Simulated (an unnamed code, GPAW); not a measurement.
**NiO2 (model structure) sheet: optical absorption**

Wanted: the polarisability per area and the absorbance of a NiO2 (model structure) sheet. The cell was made here by substitution or stacking, whether or not such a phase is known. The cell is first relaxed with the unnamed code.

Method: DFT, PBE, plane-wave PAW (GPAW data sets), scalar-relativistic, RPA, optical limit, in GPAW 26.7.0.

### Step 1. The starting structure

The cell holds 3 atoms: 1 Ni and 2 O. Cell: a = 2.617 Å, b = 2.617 Å, c = 27.528 Å, α = 90.0°, β = 90.0°, γ = 60.0°. All S replaced by O in a single layer of NiS2. Vacuum lies along c. The height across the vacuum is the one that the program set for its solve, not the one typed.

### Step 2. Relaxation

The structure was built or cut out here, so it is relaxed before any spectrum is computed.

This step: DFT, PBE, plane-wave PAW, default files, scalar-relativistic, relaxation (unnamed code).

Input file input.yaml:

```yaml
crystal:
  lattice:
    - [2.6170470187, 0.0, 0.0]
    - [1.3085235094, 2.2664292011, 0.0]
    - [0.0, 0.0, 18.36015207]
  atoms:
    - { symbol: Ni, position: [0.3333333333, 0.3333333333, 0.5], spin: 1.0 }
    - { symbol: O, position: [0.0, 0.0, 0.55076472] }
    - { symbol: O, position: [0.6666666667, 0.6666666667, 0.44923528] }
  periodic: [true, true, false]
magnetization:
  spin_polarized: true
kpoints:
  mp_grid: { grid: [10, 10, 1] }
scf:
  occupations: { method: fermi_dirac, width: 0.05 }
hamiltonian:
  xc: pbe
output:
  forces: true
  stress: true
  write_density: true
  write_potential: true
  elf: true
  volumetric_format: npy
relax:
  f_tol: 0.02
  max_steps: 50
  cell: {}
```

The run is started by

```bash
$ dft run input.yaml --threads 1 --pin off --max-ram 4096MiB --backend cpu --events-out ev --progress --plain --runs-dir out
```

Numbers of over 12 decimals in the logs are rounded to 6 here.

What it wrote:

```text
Warning: crystal.periodic: the lattice vector that does not repeat stood 0.000° off the slab's normal, 18.360 Å along it as the deck builds it. The run solves the slab on a vector along the normal, 27.528 Å long, with every atom where it was (on the deck's vector they left 16.50 Å outside them, and the widest stretch free of ions among them is 0.93 Å). A fractional position that the run reports is one of the run's ce [...]
crystal.periodic: the lattice vector that does not repeat stood 0.000° off the slab's normal, 18.360 Å along it as the deck builds it. The run solves the slab on a vector along the normal, 27.528 Å long, with every atom where it was (on the deck's vector they left 16.50 Å outside them, and the widest stretch free of ions among them is 0.93 Å). A fractional position that the run reports is one of the run's cell, which [...]
Engine: dft, aarch64-unknown-linux-gnu
Pseudopotentials: kind: paw
Pseudopotential: Ni, paw, valence charge 18, recommended cutoff 420 eV (normal), Ni.paw
Pseudopotential: O, paw, valence charge 6, recommended cutoff 420 eV (normal), O.paw
Functional definition: PBE
  parameter kappa = 0.804
  parameter beta = 0.066725
  exchange = pbe_x(kappa = kappa, mu = beta*pi^2/3)
  correlation = pbe_c(beta = beta)
Crystal: 3 atoms, lattice volume = 163.279 Å³
Basis set: ecut = 420 eV, 3279 PW (Γ), exchange–correlation on 36×36×384 points (8 copies of the dense FFT grid, shifted against one another)
Bands: 20, of which v1, the nominal top of the filled ones, is band 15 counted from 1 (14 counted from 0)
Symmetry: 12 space group operations
Space group: P-3m1 (ITA 164), of the structure as read, at distance tolerance 5.5e-5 Å
Magnetic group: BNS 164.85 (UNI 1315), of the structure as read, at distance tolerance 5.5e-5 Å
k-points: 14 of 100
Non-local potential: Ni, projectors of the file, l = 0: 3, l = 1: 2, l = 2: 3, l = 3: 1
Non-local potential: O, projectors of the file, l = 0: 2, l = 1: 2, l = 2: 1
PAW form: soft (Blöchl's): semilocal exchange-correlation on the pseudo side does not see the compensation charge
PAW one-centre angular grid: Ni, 590 points (default); XC on 64 Gauss nodes
PAW one-centre angular grid: O, 110 points (default); XC on 64 Gauss nodes
Initial density: superposition of atomic densities (neutral atoms: chi_scale 0, normalization atom)
Starting moments: Σ|m| = 1 μB on 1 of 3 sites
Initial wavefunctions: pseudopotential atomic-orbital guess
Functional: x = pbe(κ = 0.804, μ = 0.219515), c = pbe(β = 0.066725)
SCF iter   1: F=—  HF=-6974.176018 eV  |F-HF|=—  |Δ(HF+E_count)|=         —  Δρ=8.11e-2 (↑8.11e-2 ↓4.86e-2)  dr2=1.64e1  dr2_m=1.23e0  M=0.051 μB ∫|m|=0.365 μB  β_m=0.30  ethr=3.10e-3  ⟨swp⟩=13.2  Hψ=4608  notcnv=0
Mixer restart at iter 1: flushing history
preconditioner: auto → Resta (q_TF=auto, 2.057 Å⁻¹)  ε∞=1.8  [insulator: Δε(μ)=0.210 eV  Ē_g=14.991 eV  σ=0.050 eV  W_gap=0.78  n_scr=18 (ndim 8)  ℏωp=13.6 eV  f_vac=0.816  D(μ)=0.94/eV (n_scr^D=8)  ε∞_Penn≈1.8  vacuum switching on, ρ_ref=1.6e-2 e/Å³]
spin=Collinear: Resta preconditioning applied to the charge; magnetization (m = ρ↑ − ρ↓) channel mixes plain (no charge-response kernel on spin).
SCF iter   2: F=—  HF=-6968.622712 eV  |F-HF|=—  |Δ(HF+E_count)|=    5.55e0  Δρ=4.57e-2 (↑1.61e-2 ↓4.57e-2)  dr2=2.58e0  dr2_m=5.99e-1  M=0.000 μB ∫|m|=0.408 μB  β_m=0.28  ethr=3.10e-3  ⟨swp⟩=5.4  Hψ=2027  notcnv=0  defer=14
SCF iter   3: F=—  HF=-6969.716534 eV  |F-HF|=—  |Δ(HF+E_count)|=    1.09e0  Δρ=2.24e-2 (↑1.98e-2 ↓2.24e-2)  dr2=2.18e-1  dr2_m=4.56e-1  M=0.000 μB ∫|m|=0.334 μB  β_m=0.50  ethr=3.10e-3  ⟨swp⟩=3.6  Hψ=1642  notcnv=0  defer=16
SCF iter   4: F=—  HF=-6970.929511 eV  |F-HF|=—  |Δ(HF+E_count)|=         —  Δρ=1.75e-2 (↑2.54e-3 ↓1.75e-2)  dr2=4.98e-1  dr2_m=8.68e-2  M=0.000 μB ∫|m|=0.085 μB  β_m=0.50  ethr=7.25e-4  ⟨swp⟩=3.9  Hψ=1472  notcnv=0  defer=12
SCF iter   5: F=—  HF=-6971.045272 eV  |F-HF|=—  |Δ(HF+E_count)|=   1.16e-1  Δρ=6.88e-3 (↑1.69e-3 ↓6.88e-3)  dr2=8.62e-2  dr2_m=1.20e-2  M=-0.000 μB ∫|m|=0.051 μB  β_m=0.65  ethr=7.25e-4  ⟨swp⟩=4.2  Hψ=1403  notcnv=0  defer=12
SCF iter   6: F=—  HF=-6971.045079 eV  |F-HF|=—  |Δ(HF+E_count)|=   1.93e-4  Δρ=1.93e-3 (↑1.93e-3 ↓9.56e-4)  dr2=6.05e-3  dr2_m=8.50e-4  M=-0.000 μB ∫|m|=0.017 μB  β_m=0.62  ethr=2.87e-4  ⟨swp⟩=4.2  Hψ=1458  notcnv=0  defer=8
SCF iter   7: F=—  HF=-6971.044136 eV  |F-HF|=—  |Δ(HF+E_count)|=   9.43e-4  Δρ=9.53e-4 (↑9.53e-4 ↓2.36e-4)  dr2=1.17e-3  dr2_m=2.76e-4  M=-0.000 μB ∫|m|=0.009 μB  β_m=0.81  ethr=2.02e-5  ⟨swp⟩=3.4  Hψ=1261  notcnv=0  defer=7
SCF iter   8: F=—  HF=-6971.044187 eV  |F-HF|=—  |Δ(HF+E_count)|=   5.03e-5  Δρ=1.84e-4 (↑1.37e-4 ↓1.84e-4)  dr2=1.71e-4  dr2_m=2.58e-6  M=-0.000 μB ∫|m|=0.001 μB  β_m=0.79  ethr=3.88e-6  ⟨swp⟩=3.0  Hψ=1096  notcnv=0  defer=8
SCF iter   9: F=—  HF=-6971.044199 eV  |F-HF|=—  |Δ(HF+E_count)|=   1.24e-5  Δρ=3.26e-5 (↑3.26e-5 ↓3.23e-5)  dr2=1.05e-6  dr2_m=1.21e-6  M=-0.000 μB ∫|m|=0.000 μB  β_m=0.90  ethr=5.71e-7  ⟨swp⟩=3.5  Hψ=1136  notcnv=0  defer=8
SCF iter  10: F=—  HF=-6971.044209 eV  |F-HF|=—  |Δ(HF+E_count)|=   9.55e-6  Δρ=3.04e-5 (↑1.25e-5 ↓3.04e-5)  dr2=2.21e-6  dr2_m=1.23e-7  M=-0.000 μB ∫|m|=0.000 μB  β_m=0.92  ethr=3.50e-9  ⟨swp⟩=3.9  Hψ=1404  notcnv=0  defer=8
SCF iter  11: F=—  HF=-6971.044209 eV  |F-HF|=—  |Δ(HF+E_count)|=   1.28e-7  Δρ=2.41e-6 (↑2.41e-6 ↓1.82e-6)  dr2=2.32e-9  dr2_m=5.97e-9  M=-0.000 μB ∫|m|=0.000 μB  β_m=0.89  ethr=3.50e-9  ⟨swp⟩=2.6  Hψ=904  notcnv=0  defer=8
SCF iter  12: F=—  HF=-6971.044209 eV  |F-HF|=—  |Δ(HF+E_count)|=   8.96e-9  Δρ=5.95e-7 (↑3.08e-7 ↓5.95e-7)  dr2=2.24e-10  dr2_m=2.74e-10  M=-0.000 μB ∫|m|=0.000 μB  β_m=0.95  ethr=7.73e-12  ⟨swp⟩=4.4  Hψ=1527  notcnv=0  defer=8
SCF iter  13: F=-6971.044209 eV  HF=-6971.044209 eV  |F-HF|=4.76e-10  |Δ(HF+E_count)|=   1.23e-9  Δρ=4.00e-7 (↑2.29e-7 ↓4.00e-7)  dr2=4.61e-10  dr2_m=1.24e-11  M=-0.000 μB ∫|m|=0.000 μB  ethr=1.00e-12  ⟨swp⟩=8.1  Hψ=4057  notcnv=0
WARN: the starting moments were not kept: the SCF closed with an absolute magnetisation of 2.5e-6 μB, where they sum to 1 μB in size (1 site). That is at most 0.1 of that sum. Measured as dr2_m measures the in/out step, that magnetisation stands 5.2e-12 eV from none, at or under the dr2_threshold of 1.0e-7 eV: it is no larger than a step whose dr2_m would equal this threshold. The system may hold no moment; this SCF  [...]
SCF 1 converged in 13 iterations: F = -6971.044209 eV  dr2 = 4.61e-10
  greatest PAW one-centre occupation: 1.000 electrons in one spin orbital (limit 2), on the Ni atom at site 0 (counted from 0), in its partial waves of l = 0
[...]
relax step   8: F+E_penalty+E_count = -6971.75833448 eV  Δ(F+E_penalty+E_count) = +3.957e-4 eV  max|allowed force component| = 1.816e-3 eV/Å  Δτ_max = 0.0024 Å  P = +0.002 N/m  Ω = 189.633 Å³  energy of the carried Pulay correction = -3.035e-3 eV  fix = [c, alpha, beta]  reactions: c +0.000 N/m  (8 SCF iters, dr2 threshold 8.19e-8 eV, accepted)
iter 1 solved again at ethr=1.80e-7 eV; its pass at ethr=3.10e-3 eV (dr2=5.40e-5 eV) is discarded
SCF iter   1: F=—  HF=-6971.754958 eV  |F-HF|=—  |Δ(HF+E_count)|=         —  Δρ=1.29e-4 (↑1.29e-4 ↓1.29e-4)  dr2=4.56e-6  dr2_m=1.33e-11  M=0.000 μB ∫|m|=0.000 μB  β_m=0.65  ethr=1.80e-7  ⟨swp⟩=5.8  Hψ=6496  notcnv=0
preconditioner: auto → none  [insulator: Δε(μ)=1.329 eV  Ē_g=12.786 eV  σ=0.050 eV  W_gap=1.00  n_scr=16 (ndim 8)  ℏωp=12.6 eV  f_vac=0.827  D(μ)=0.00/eV (n_scr^D=0)  ε∞_Penn≈2.0]
SCF iter   2: F=—  HF=-6971.759897 eV  |F-HF|=—  |Δ(HF+E_count)|=   4.94e-3  Δρ=4.85e-5 (↑4.85e-5 ↓4.85e-5)  dr2=2.85e-6  dr2_m=3.50e-12  M=0.000 μB ∫|m|=0.000 μB  β_m=0.45  ethr=1.52e-8  ⟨swp⟩=3.3  Hψ=1308  notcnv=0
SCF iter   3: F=—  HF=-6971.760283 eV  |F-HF|=—  |Δ(HF+E_count)|=   3.86e-4  Δρ=3.68e-5 (↑3.68e-5 ↓3.68e-5)  dr2=6.86e-7  dr2_m=2.25e-12  M=0.000 μB ∫|m|=0.000 μB  β_m=0.43  ethr=9.50e-9  ⟨swp⟩=3.2  Hψ=1116  notcnv=0
SCF iter   4: F=—  HF=-6971.760978 eV  |F-HF|=—  |Δ(HF+E_count)|=   6.95e-4  Δρ=1.64e-5 (↑1.64e-5 ↓1.64e-5)  dr2=6.35e-8  dr2_m=7.44e-13  M=-0.000 μB ∫|m|=0.000 μB  β_m=0.44  ethr=2.29e-9  ⟨swp⟩=2.7  Hψ=1018  notcnv=0
SCF iter   5: F=—  HF=-6971.761265 eV  |F-HF|=—  |Δ(HF+E_count)|=   2.87e-4  Δρ=4.97e-6 (↑4.97e-6 ↓4.97e-6)  dr2=6.64e-9  dr2_m=2.93e-13  M=0.000 μB ∫|m|=0.000 μB  β_m=0.52  ethr=2.12e-10  ⟨swp⟩=3.9  Hψ=1340  notcnv=0
SCF iter   6: F=—  HF=-6971.761323 eV  |F-HF|=—  |Δ(HF+E_count)|=   5.82e-5  Δρ=1.23e-6 (↑1.23e-6 ↓1.23e-6)  dr2=3.00e-9  dr2_m=6.69e-14  M=0.000 μB ∫|m|=0.000 μB  β_m=0.76  ethr=2.21e-11  ⟨swp⟩=3.7  Hψ=1345  notcnv=0
SCF iter   7: F=—  HF=-6971.761330 eV  |F-HF|=—  |Δ(HF+E_count)|=   6.98e-6  Δρ=5.50e-7 (↑5.50e-7 ↓5.38e-7)  dr2=1.53e-9  dr2_m=7.61e-14  M=0.000 μB ∫|m|=0.000 μB  β_m=0.85  ethr=1.00e-11  ⟨swp⟩=3.8  Hψ=1137  notcnv=0
SCF iter   8: F=—  HF=-6971.761368 eV  |F-HF|=—  |Δ(HF+E_count)|=   3.80e-5  Δρ=3.41e-7 (↑3.39e-7 ↓3.41e-7)  dr2=1.68e-9  dr2_m=3.74e-15  M=0.000 μB ∫|m|=0.000 μB  β_m=0.71  ethr=5.11e-12  ⟨swp⟩=4.9  Hψ=1670  notcnv=0
SCF iter   9: F=—  HF=-6971.761368 eV  |F-HF|=—  |Δ(HF+E_count)|=   1.26e-9  Δρ=1.85e-7 (↑1.85e-7 ↓1.85e-7)  dr2=6.13e-10  dr2_m=1.53e-15  M=-0.000 μB ∫|m|=0.000 μB  β_m=0.85  ethr=5.11e-12  ⟨swp⟩=2.0  Hψ=744  notcnv=0
SCF iter  10: F=—  HF=-6971.761368 eV  |F-HF|=—  |Δ(HF+E_count)|=  7.80e-10  Δρ=3.11e-7 (↑3.11e-7 ↓3.11e-7)  dr2=1.19e-9  dr2_m=1.17e-15  M=-0.000 μB ∫|m|=0.000 μB  β_m=0.74  ethr=2.04e-12  ⟨swp⟩=3.4  Hψ=1188  notcnv=0
SCF iter  11: F=—  HF=-6971.761368 eV  |F-HF|=—  |Δ(HF+E_count)|=  3.06e-10  Δρ=7.37e-8 (↑7.37e-8 ↓7.21e-8)  dr2=6.71e-11  dr2_m=1.58e-15  M=-0.000 μB ∫|m|=0.000 μB  β_m=0.87  ethr=2.04e-12  ⟨swp⟩=2.6  Hψ=957  notcnv=0
SCF iter  12: F=-6971.761368 eV  HF=-6971.761368 eV  |F-HF|=5.00e-11  |Δ(HF+E_count)|=  1.11e-10  Δρ=1.88e-8 (↑1.79e-8 ↓1.88e-8)  dr2=3.65e-12  dr2_m=9.40e-16  M=0.000 μB ∫|m|=0.000 μB  ethr=1.00e-12  ⟨swp⟩=13.1  Hψ=4169  notcnv=0
the starting moments were not kept: the SCF closed with an absolute magnetisation of 1.9e-8 μB, where they sum to 1 μB in size (1 site). That is at most 0.1 of that sum. Measured as dr2_m measures the in/out step, that magnetisation stands 1.8e-16 eV from none, at or under the dr2_threshold of 2.1e-11 eV: it is no larger than a step whose dr2_m would equal this threshold.
SCF 9 converged in 12 iterations: F = -6971.761368 eV  dr2 = 3.65e-12
relax step   9: F+E_penalty+E_count = -6971.76136831 eV  Δ(F+E_penalty+E_count) = -3.034e-3 eV  max|allowed force component| = 1.955e-3 eV/Å  Δτ_max = 0.0000 Å  P = +0.026 N/m  Ω = 189.633 Å³  fix = [c, alpha, beta]  reactions: c +0.000 N/m  stress off target by 2.65e-2 N/m on what of the cell is left free  SCF on the basis re-selected at this cell (its energy is not comparable with the rows above)  (12 SCF iters)
basis re-selected at this cell: Δ(F+E_penalty+E_count) = -3.034e-3 eV, ΔP = +0.025 N/m vs the last step (what re-selecting the basis moved, of the pressure what is left beyond the Pulay correction that the steps carried, after the strain that the cell walked since its last selection, with what the two solves' SCF thresholds leave and, on support functions, any second-order correction that the steps lacked; it is no m [...]
WARN: The output density's exchange-correlation potential varies sharply where the density is thin. Do not read a vacuum level from v_tot or v_xc, or from such a field of the output density. On a cell that repeats whose density bears no net charge and no dipole along the vacuum's axis use v_es (v_loc + v_h of the components); under efield.dipole_correction with no amplitude use v_es + v_field, which holds any externa [...]
SCF converged after 12 iterations
Magnetization: 0.0000 μB (15.0000 up, 15.0000 down)
Absolute magnetization: 0.0000 μB (∫|ρ↑−ρ↓|, with the PAW one-centre terms)
Spin contamination: 0.0000 ħ² per cell (⟨S²⟩ above its minimum at these occupations)
Per-site moments (μB) at R_I (Å): [(-4.255761984518003e-9, 0.776029), (4.612739546934721e-9, 0.776029), (4.612739488497354e-9, 0.776029)]
Free energy (F): -6971.761368 eV
Harris-Foulkes:  -6971.761368 eV  (|F-HF|=5.00e-11)
Internal energy: -6971.761368 eV  (E = F + TS)
E sigma→0 (E₀):  -6971.761368 eV
Entropy (-TS):   -0.000001 eV (-0.000 meV/atom)
Fermi energy:    -7.438161 eV
--- Per-component energies (eV) ---
  E_band       = -958.454948
  E_kinetic    = 622.831627
  E_local      = -76063.436937  (includes V_loc(G=0)·N_el)
  E_nonlocal   = 722.057541
  E_hartree    = 37315.574088
  E_xc         = -230.758902
  E_vxc        = -295.512595  (∫ρ·V_xc dr)
  E_paw        = -1934.151514  (= ΣΔE_a)
  E_vpaw       = -575.547313  (= ΣTr[D̂ρ^β])
  E_aug_tail   = 0.004822  (compensation charges beyond the density's cutoff)
  E_ewald      = 32596.117908
  E_smearing   = -0.000001  (= −TS)
  E_closure    = -0.000000  (closes the sum)
  Σ components = -6971.761368   (vs F -6971.761368, Δ=0.00e0)
--- Forces (eV/Å), atoms counted from 1 ---
  atom   1  Ni    -0.00000000     0.00000000     0.00000000
  atom   2  O      0.00000000     0.00000000     0.00195527
  atom   3  O     -0.00000000    -0.00000000    -0.00195527
  max |Σ_I F_I| component: 9.25e-18 eV/Å
--- 2D stress c σ (N/m, compression-positive) ---
        0.026455      -0.000000       0.000000
       -0.000000       0.026455      -0.000000
        0.000000      -0.000000       0.000000
  P = ½ c Tr σ = 0.0265 N/m
--- Band table (eV; the first three rows and the last of 28) ---
  k-point 0 ↑: bands = [... 11 lower, -9.2847, -9.0044, -9.0044, -8.1803, -5.7046, -5.7046, -0.8411, -0.3455, ... 1 higher]
  k-point 1 ↑: bands = [... 11 lower, -9.2073, -9.0434, -8.8317, -8.1042, -6.0233, -5.7758, -0.5149, -0.1059, ... 1 higher]
  k-point 2 ↑: bands = [... 11 lower, -9.3481, -8.7041, -8.6933, -8.1814, -6.6424, -5.8942, 0.3407, 0.5961, ... 1 higher]
  k-point 13 ↓: bands = [... 11 lower, -10.5247, -9.6710, -8.8782, -8.5734, -6.4630, -6.4128, 5.5639, 5.6643, ... 1 higher]
  the weakly bound empty levels are not read free of the cell's end (no_gap_told)
--- Relaxed structure (7 steps of the walk, 7 accepted, 2 SCFs on fresh bases) ---
  F+E_penalty+E_count = -6971.76136831 eV   max|allowed force component| = 1.955e-3 eV/Å   (the final SCF, on the basis selected at the relaxed cell)
  cell:  # Å, volume = 189.6326 Å³
    - [2.820346, -3.111008315054195e-11, 0]
    - [1.410173, 2.442491, 0]
    - [0, 0, 27.528192]
  atoms:
    - { symbol: Ni, position: [0.333333, 0.333333, 0.333479] }
    - { symbol: O, position: [0, 2.0459630202771052e-19, 0.367706] }
    - { symbol: O, position: [0.666667, 0.666667, 0.299252] }
```

Wall time 77 s (1 thread of Arm Neoverse V1, shared host); peak memory 0.47 GiB.

With the open boundary the program solves in a cell lengthened to 27.5 Å along the normal; volumes below are of that cell.

Step by step:

```csv
step,energy less that of the first step (eV),largest force component (eV/Å),volume (Å³)
1,0.0000,2.5637,163.28
2,-0.4436,1.4070,172.92
3,-0.6486,0.3414,184.33
4,-0.6559,0.0787,186.46
5,-0.6561,0.0037,186.58
6*,-0.7120,0.0127,186.58
7,-0.7145,0.0114,189.11
8,-0.7141,0.0018,189.63
9*,-0.7172,0.0020,189.63
```

Relaxation steps marked * repeat the geometry before them on a plane-wave basis chosen anew for their cell, so energy and pressure can jump there.

The run keeps the 12 symmetry operations that it works with, so distortions that break them were not tested.

```csv
cell as run,before,after,change
a (Å),2.617,2.820,+7.8 %
b (Å),2.617,2.820,+7.8 %
```

The atoms that moved most (Å, along periodic axes as changes of fractional coordinates times the final cell, across vacuum about the mean position):

```csv
atom,dx,dy,dz,length
O3,0.000,0.000,-0.010,0.010
O2,0.000,0.000,0.010,0.010
```

Final coordinates:

```
Ni O
1.0
     2.82035    0.00000    0.00000
     1.41017    2.44249    0.00000
     0.00000    0.00000   27.52819
Ni O
1 2
Direct
  0.33333 0.33333 0.33348
  0.00000 0.00000 0.36771
  0.66667 0.66667 0.29925
```

The relaxation ends with a largest force component of 0.0020 eV/Å. No moment survives the cycle: this start ends non-magnetic.

(Continued in part 2 of 2.)

[Machine, clock and banner lines and Python warnings are left out of the logs.]

[Logs are printed without paths, hosts, clocks, repeated set-up lines and the standing remarks that a program may print on its own settings, such as how far it seeks lower states.]

[Hosts, paths, dates, database ids (printed as entryN), source tags and the programs' standing remarks are cut or masked in the printed files.]
